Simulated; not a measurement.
# V_Li-Cl_F in LiF (Fm-3m), charge −1

One charge state (−1) of a complex in LiF (Fm-3m), run in a cell of 54 host atoms with 1 site emptied and Cl put on another atom's site.

Program: an electronic-structure code. Level of theory: plane-wave PAW DFT, PBEsol; relaxation and single points of a defect supercell at fixed charge in a uniform background. Results are calculated unless marked as measured.

### Step 1. The starting structure

The cell holds 53 atoms: 26 Li, 26 F and 1 Cl. Its edges and angles: a = 8.499 Å, b = 8.499 Å, c = 8.499 Å, α = 60.0°, β = 60.0°, γ = 60.0°. It derives from LiF (space group Fm-3m). Nearest the centre at fractional (0.583, 0.583, 0.417): Cl28 at 1.00 Å, Li33 at 2.24 Å, Li45 at 2.24 Å, F32 at 2.24 Å, F44 at 2.24 Å, Li35 at 2.24 Å, Li47 at 2.24 Å, F46 at 2.24 Å. The cell carries charge −1.

As a file:

```xyz
53
Lattice="0.0000 6.0099 6.0099 6.0099 0.0000 6.0099 6.0099 6.0099 0.0000" Properties=species:S:1:pos:R:3 pbc="T T T"
Li    0.0000    0.0000    0.0000
F     2.0033    2.0033    2.0033
Li    2.0033    2.0033    0.0000
F     4.0066    4.0066    2.0033
Li    4.0066    4.0066    0.0000
F     6.0099    6.0099    2.0033
Li    2.0033    0.0000    2.0033
F     4.0066    2.0033    4.0066
Li    4.0066    2.0033    2.0033
F     6.0099    4.0066    4.0066
Li    6.0099    4.0066    2.0033
F     8.0132    6.0099    4.0066
Li    4.0066    0.0000    4.0066
F     6.0099    2.0033    6.0099
Li    6.0099    2.0033    4.0066
F     8.0132    4.0066    6.0099
Li    8.0132    4.0066    4.0066
F    10.0165    6.0099    6.0099
Li    0.0000    2.0033    2.0033
F     2.0033    4.0066    4.0066
Li    2.0033    4.0066    2.0033
F     4.0066    6.0099    4.0066
Li    4.0066    6.0099    2.0033
F     6.0099    8.0132    4.0066
Li    2.0033    2.0033    4.0066
F     4.0066    4.0066    6.0099
Li    4.0066    4.0066    4.0066
Cl    6.0099    6.0099    6.0099
Li    6.0099    6.0099    4.0066
F     8.0132    8.0132    6.0099
Li    4.0066    2.0033    6.0099
F     6.0099    4.0066    8.0132
Li    6.0099    4.0066    6.0099
F     8.0132    6.0099    8.0132
Li    8.0132    6.0099    6.0099
F    10.0165    8.0132    8.0132
Li    0.0000    4.0066    4.0066
F     2.0033    6.0099    6.0099
Li    2.0033    6.0099    4.0066
F     4.0066    8.0132    6.0099
Li    4.0066    8.0132    4.0066
F     6.0099   10.0165    6.0099
Li    2.0033    4.0066    6.0099
F     4.0066    6.0099    8.0132
Li    4.0066    6.0099    6.0099
F     6.0099    8.0132    8.0132
Li    6.0099    8.0132    6.0099
F     8.0132   10.0165    8.0132
Li    4.0066    4.0066    8.0132
F     6.0099    6.0099   10.0165
F     8.0132    8.0132   10.0165
Li    8.0132    8.0132    8.0132
F    10.0165   10.0165   10.0165
```

The host's dielectric constants go in as inputs: 2.09 for the electrons alone, 9.46 with the ions, from a response run on this crystal (DFPT, PBEsol) at that run's own cell.

The cell's shortest repeat is 8.5 Å.

### Step 2. Geometry, PBEsol

Random displacements of about 0.05 Å break the site symmetry at the start, so that the relaxation can reach a distorted minimum if there is one. Forces are taken at one point at (¼, ¼, ¼). The cell holds 1 electron more than the neutral one, with a uniform background that keeps it neutral on the whole.

qm1.relax/input.yaml

```yaml
crystal:
  lattice:
    - [0.0, 2.00329385, 2.00329385]
    - [2.00329385, 0.0, 2.00329385]
    - [2.00329385, 2.00329385, 0.0]
  atoms:
    - { symbol: Li, position: [0.0, 0.0, 0.0] }
    - { symbol: F, position: [0.5, 0.5, 0.5] }
  supercell: [3, 3, 3]
  defects: [{ vacancy: 50 }, { substitution: { at: 27, symbol: Cl } }]
total_charge: -1
basis:
  ecutwfc: 420
  xc_grid: 2
hamiltonian:
  xc: pbesol
  pseudopotentials: { kind: paw, paw: { folder: soft_1 }, xc_functional: pbe }
kpoints:
  mp_grid: { grid: [1, 1, 1], shift: [0.25, 0.25, 0.25] }
scf:
  occupations: { method: fixed }
  max_iter: 60
output:
  forces: true
  charged_corrections:
    epsilon: 2.09
    static_epsilon: 9.46
    defect_position: [0.583333, 0.583333, 0.416667]
relax:
  f_tol: 0.02
  max_steps: 80
  random_displacement: { amplitude: 0.05, seed: 458 }
checkpoint:
  write: "../qm1.relax.run"
  compress: false
  write_wavefunctions: true
  write_every: 100000
```

On the command line:

```bash
dft run input.yaml --threads 4 --pin off --max-ram 7536MiB --backend cpu --events-out ev --progress --plain --runs-dir out
```

Numbers of over 12 decimals in the logs are rounded to 6 here.

Log:

```text
[... repeated set-up lines and file paths are left out, and long positions are rounded to six places ...]
Engine: dft, aarch64-unknown-linux-gnu
Pseudopotentials: kind: paw
Pseudopotential: Li, paw, valence charge 3, recommended cutoff 420 eV (normal), soft_1/Li.paw
Pseudopotential: F, paw, valence charge 7, recommended cutoff 420 eV (normal), soft_1/F.paw
Pseudopotential: Cl, paw, valence charge 7, recommended cutoff 420 eV (normal), soft_1/Cl.paw
Functional definition: PBEsol
  exchange = pbesol_x
  correlation = pbesol_c
Crystal: 53 atoms, lattice volume = 434.138 Å³
Basis set: ecut = 420 eV, 8441 PW (Γ), exchange–correlation on 120×120×120 points (8 copies of the dense FFT grid, shifted against one another)
Bands: 187, of which v1, the nominal top of the filled ones, is band 134 counted from 1 (133 counted from 0)
Symmetry: 1 space group operations
k-points: 1
Non-local potential: Li, projectors of the file, l = 0: 3, l = 1: 2, l = 2: 1
Non-local potential: F, projectors of the file, l = 0: 2, l = 1: 2, l = 2: 1
Non-local potential: Cl, projectors of the file, l = 0: 2, l = 1: 2, l = 2: 1
PAW form: soft (Blöchl's): semilocal exchange-correlation on the pseudo side does not see the compensation charge
PAW frozen core: F, regenerated for the run's functional, and the local potential with it (the file was generated under x = pbe(κ = 0.804, μ = 0.219515), c = pbe(β = 0.066725))
PAW frozen core: Cl, regenerated for the run's functional, and the local potential with it (the file was generated under x = pbe(κ = 0.804, μ = 0.219515), c = pbe(β = 0.066725))
PAW one-centre angular grid: Li, 110 points (default); XC on 64 Gauss nodes
PAW one-centre angular grid: F, 110 points (default); XC on 64 Gauss nodes
PAW one-centre angular grid: Cl, 110 points (default); XC on 64 Gauss nodes
Initial density: superposition of atomic densities (chi_scale 0.1, normalization cell, long waves kept (reshape's long-wave potential 0.19 eV rms))
Initial wavefunctions: pseudopotential atomic-orbital guess
Functional: x = pbesol(κ = 0.804, μ = 0.123457), c = pbesol(β = 0.046)
SCF iter   1: F=—  HF=-27224.380000 eV  |F-HF|=—  |Δ(HF+E_count)|=         —  Δρ=6.99e-2  dr2=1.52e1  ethr=3.10e-3  ⟨swp⟩=5.0  Hψ=601  notcnv=0  defer=49
preconditioner: auto → Resta (q_TF=auto, 2.518 Å⁻¹)  ε∞=2.9  [insulator: Δε(μ)=6.932 eV  Ē_g=19.214 eV  n_scr=112 (ndim 8)  ℏωp=26.2 eV  f_vac=0.000  ε∞_Penn≈2.9]
SCF iter   2: F=—  HF=-27223.314054 eV  |F-HF|=—  |Δ(HF+E_count)|=    1.07e0  Δρ=3.37e-2  dr2=3.29e0  ethr=3.10e-3  ⟨swp⟩=3.0  Hψ=269  notcnv=0  defer=47
SCF iter   3: F=—  HF=-27223.651703 eV  |F-HF|=—  |Δ(HF+E_count)|=   3.38e-1  Δρ=1.38e-2  dr2=6.65e-1  ethr=1.23e-3  ⟨swp⟩=4.0  Hψ=286  notcnv=0  defer=50
SCF iter   4: F=—  HF=-27223.671687 eV  |F-HF|=—  |Δ(HF+E_count)|=   2.00e-2  Δρ=2.28e-3  dr2=1.80e-2  ethr=2.48e-4  ⟨swp⟩=3.0  Hψ=228  notcnv=0  defer=51
SCF iter   5: F=—  HF=-27223.682654 eV  |F-HF|=—  |Δ(HF+E_count)|=   1.10e-2  Δρ=1.42e-3  dr2=5.00e-3  ethr=6.72e-6  ⟨swp⟩=2.0  Hψ=284  notcnv=0  defer=51
SCF iter   6: F=—  HF=-27223.682472 eV  |F-HF|=—  |Δ(HF+E_count)|=   1.82e-4  Δρ=3.64e-4  dr2=3.62e-4  ethr=1.86e-6  ⟨swp⟩=2.0  Hψ=232  notcnv=0  defer=51
SCF iter   7: F=—  HF=-27223.682628 eV  |F-HF|=—  |Δ(HF+E_count)|=   1.56e-4  Δρ=6.10e-5  dr2=1.78e-5  ethr=1.35e-7  ⟨swp⟩=2.0  Hψ=230  notcnv=0  defer=51
SCF iter   8: F=-27223.682640 eV  HF=-27223.682642 eV  |F-HF|=2.29e-6  |Δ(HF+E_count)|=   1.42e-5  Δρ=3.76e-5  dr2=3.56e-6  ethr=3.73e-9  ⟨swp⟩=4.0  Hψ=518  notcnv=0
SCF 1 converged in 8 iterations: F = -27223.682640 eV  dr2 = 3.56e-6
  greatest PAW one-centre occupation: 1.000 electrons in one spin orbital (limit 2), on the Li atom at site 34 (counted from 0), in its partial waves of l = 0
relax step   1: F+E_penalty+E_count = -27223.68264012 eV  Δ(F+E_penalty+E_count) = +0.000e0 eV  max|allowed force component| = 1.992e0 eV/Å  Δτ_max = 0.0000 Å  (8 SCF iters, dr2 threshold 1.00e-5 eV, accepted)
[... the SCF cycles and remarks between the steps are left out from here to the last step ...]
relax step   2: F+E_penalty+E_count = -27224.79224848 eV  Δ(F+E_penalty+E_count) = -1.110e0 eV  max|allowed force component| = 1.392e0 eV/Å  Δτ_max = 0.1155 Å  (5 SCF iters, dr2 threshold 1.00e-4 eV, accepted)
relax step   3: F+E_penalty+E_count = -27225.56681365 eV  Δ(F+E_penalty+E_count) = -7.746e-1 eV  max|allowed force component| = 1.427e-1 eV/Å  Δτ_max = 0.1529 Å  (6 SCF iters, dr2 threshold 1.00e-4 eV, accepted)
relax step   4: F+E_penalty+E_count = -27225.58107952 eV  Δ(F+E_penalty+E_count) = -1.427e-2 eV  max|allowed force component| = 1.733e-2 eV/Å  Δτ_max = 0.0265 Å  (5 SCF iters, dr2 threshold 1.27e-6 eV, accepted)
iter 1 solved again at ethr=4.55e-10 eV; its pass at ethr=3.10e-3 eV (dr2=1.22e-6 eV) is discarded
SCF iter   1: F=—  HF=-27225.581237 eV  |F-HF|=—  |Δ(HF+E_count)|=         —  Δρ=2.18e-5  dr2=1.22e-6  ethr=4.55e-10  ⟨swp⟩=1.0  Hψ=438  notcnv=0  defer=44
SCF iter   2: F=—  HF=-27225.581079 eV  |F-HF|=—  |Δ(HF+E_count)|=   1.58e-4  Δρ=1.26e-5  dr2=4.89e-7  ethr=4.55e-10  ⟨swp⟩=2.0  Hψ=270  notcnv=0  defer=44
SCF iter   3: F=-27225.581080 eV  HF=-27225.581080 eV  |F-HF|=3.38e-8  |Δ(HF+E_count)|=   4.98e-7  Δρ=4.74e-6  dr2=5.67e-8  ethr=3.73e-11  ⟨swp⟩=2.0  Hψ=593  notcnv=0
SCF 5 converged in 3 iterations: F = -27225.581080 eV  dr2 = 5.67e-8
relax step   5: F+E_penalty+E_count = -27225.58107969 eV  Δ(F+E_penalty+E_count) = -1.670e-7 eV  max|allowed force component| = 1.718e-2 eV/Å  Δτ_max = 0.0000 Å  (3 SCF iters, accepted)
NSCF: frozen V_eff on 1 k-points
the band table was solved once a step of the walk had ended and its energy, with any forces and stress, was formed, with the checks that follow a solve (903 applications of the Hamiltonian). They found nothing against the state; [...]
SCF converged after 3 iterations
Free energy (F): -27225.581080 eV
Harris-Foulkes:  -27225.581080 eV  (|F-HF|=3.38e-8)
Internal energy: -27225.581080 eV  (E = F + TS)
E sigma→0 (E₀):  -27225.581080 eV
Fermi energy:    2.737014 eV
--- Per-component energies (eV) ---
  E_band       = -3011.236290
  E_kinetic    = 5783.202650
  E_local      = -17234.770061  (includes V_loc(G=0)·N_el)
  E_nonlocal   = 1808.736876
  E_hartree    = 5988.451158
  E_xc         = -2349.615466
  E_vxc        = -3014.316660  (∫ρ·V_xc dr)
  E_paw        = -6388.637661  (= ΣΔE_a)
  E_vpaw       = -2331.030282  (= ΣTr[D̂ρ^β])
  E_aug_tail   = 0.025506  (compensation charges beyond the density's cutoff)
  E_ewald      = -14834.156023
  E_core_change = 1.181941  (= ΣΔE_core)
  E_smearing   = -0.000000  (= −TS)
  E_closure    = -0.000000  (closes the sum)
  E_deformation_potential = -15.703928  (in the stress; not in F)
  Σ components = -27225.581080   (vs F -27225.581080, Δ=0.00e0)
--- Forces (eV/Å), atoms counted from 1 ---
  atom   1  Li    -0.00017064    -0.00159198    -0.01462710
  atom   2  F      0.00569825     0.00122852    -0.01160663
  [... 23 atoms left out ...]
  atom  26  F     -0.00142910    -0.00328236    -0.00114752
  [... 1 atom left out ...]
  atom  28  Cl     0.00211789     0.00626071     0.00907131
  [... 3 atoms left out ...]
  atom  32  F      0.00500901    -0.01293902     0.00352040
  atom  33  Li    -0.00014925    -0.00786713    -0.01532668
  atom  34  F      0.01098270    -0.00580665     0.00433695
  atom  35  Li     0.01312542    -0.00428448    -0.01717486
  [... 8 atoms left out ...]
  atom  44  F     -0.01107974     0.00273916    -0.00172306
  atom  45  Li    -0.01178522    -0.00102196    -0.01716007
  atom  46  F     -0.00512861     0.01281378     0.00087819
  atom  47  Li     0.00350013     0.01112102    -0.01357731
  [... 6 atoms left out ...]
  max |Σ_I F_I| component: 2.11e-5 eV/Å
--- Charged-cell corrections in eV (Makov–Payne, q = -1.000 e, ε = 9.460) ---
  F (periodic)     = -27225.581080  (uncorrected; the corrections below are reported, never added to it)
  E_corr1          = +0.290309  (monopole, q²α_M/2εL)
  F Makov-Payne    = -27225.290770  (F + E_corr1; no measured alignment; for a localised charge, not one spread in a band: unchecked)
  no potential alignment in this run, which stands beside a crystal: run the host's input off dft write-host-input, and read the two finished runs by dft place-levels (neither reads a slab, a wire or a sheet, whose cell leaves a vacuum)
--- Band table (eV) ---
  k-point 0: bands = ["-39.2069", "-39.1992", "-39.1823", "-39.1799", [... 179 left out ...] "18.2460", "18.3394", "18.4205", "18.5325"]
--- Relaxed structure (5 steps of the walk, 5 accepted, 0 SCFs on fresh bases) ---
  F+E_penalty+E_count = -27225.58107969 eV   max|allowed force component| = 1.718e-2 eV/Å
  atoms:
    - { symbol: Li, position: [-0.003069, -0.003685, 0.002915] }
    - { symbol: F, position: [0.167021, 0.166437, 0.164068] }
    [... 23 atoms left out ...]
    - { symbol: F, position: [0.499285, 0.498635, 0.158792] }
    [... 1 atom left out ...]
    - { symbol: Cl, position: [0.520594, 0.520398, 0.479186] }
    [... 3 atoms left out ...]
    - { symbol: F, position: [0.485317, 0.850889, 0.148179] }
    - { symbol: Li, position: [0.320973, 0.684390, 0.314867] }
    - { symbol: F, position: [0.485748, 0.851197, 0.514157] }
    - { symbol: Li, position: [0.321267, 0.684053, 0.678975] }
    [... 8 atoms left out ...]
    - { symbol: F, position: [0.851449, 0.484904, 0.148120] }
    - { symbol: Li, position: [0.684765, 0.320773, 0.314879] }
    - { symbol: F, position: [0.851593, 0.485543, 0.513911] }
    - { symbol: Li, position: [0.684804, 0.320459, 0.678561] }
    [... 6 atoms left out ...]
```

Elapsed: 14 s, on 4 threads of Arm Neoverse V2, shared host; peak memory 0.79 GiB; 51 s of CPU time.

The steps of the relaxation:

```tsv
step	energy less that of the first step (eV)	largest force component (eV/Å)
1	0.0000	1.9920
2	-1.1096	1.3924
3	-1.8842	0.1427
4	-1.8984	0.0173
5	-1.8984	0.0172
```

The atoms that moved most (Å, from the sites as typed, ahead of the random displacement, the mean shift of all atoms taken out):

```tsv
atom	dx	dy	dz	length
Cl28	0.002	0.000	0.246	0.246
F44	-0.198	-0.001	0.018	0.199
F32	-0.001	-0.198	0.017	0.198
F34	0.197	0.001	0.021	0.198
F46	0.001	0.195	0.023	0.196
Li33	0.000	-0.183	0.032	0.186
Li35	0.183	0.003	0.032	0.186
Li47	-0.001	0.182	0.031	0.185
```

The largest force component ends at 0.0172 eV/Å, within the tolerance of 0.02 eV/Å. The energy fell by 1.90 eV, counted from the randomly displaced start.

The atoms nearest to the centre after the run:

```tsv
atom	distance (Å)
Cl28	0.755
Li35	2.388
Li47	2.390
Li33	2.394
Li45	2.394
F34	2.422
F46	2.424
F32	2.427
F44	2.430
```

(Part 1 of 2 ends here.)

[Logs are printed without paths, hosts, clocks, repeated set-up lines and the standing remarks that a program may print on its own settings, such as how far it seeks lower states.]

[Hosts, paths, dates, database ids (printed as entryN), source tags and the programs' standing remarks are cut or masked in the printed files.]

[A defect's name tells the site on which it was built; relaxed atoms can leave that site.]

[For some hosts the program warned that the k-mesh of the response run may be too coarse for force constants and the static dielectric constant; such warnings are not shown here.]
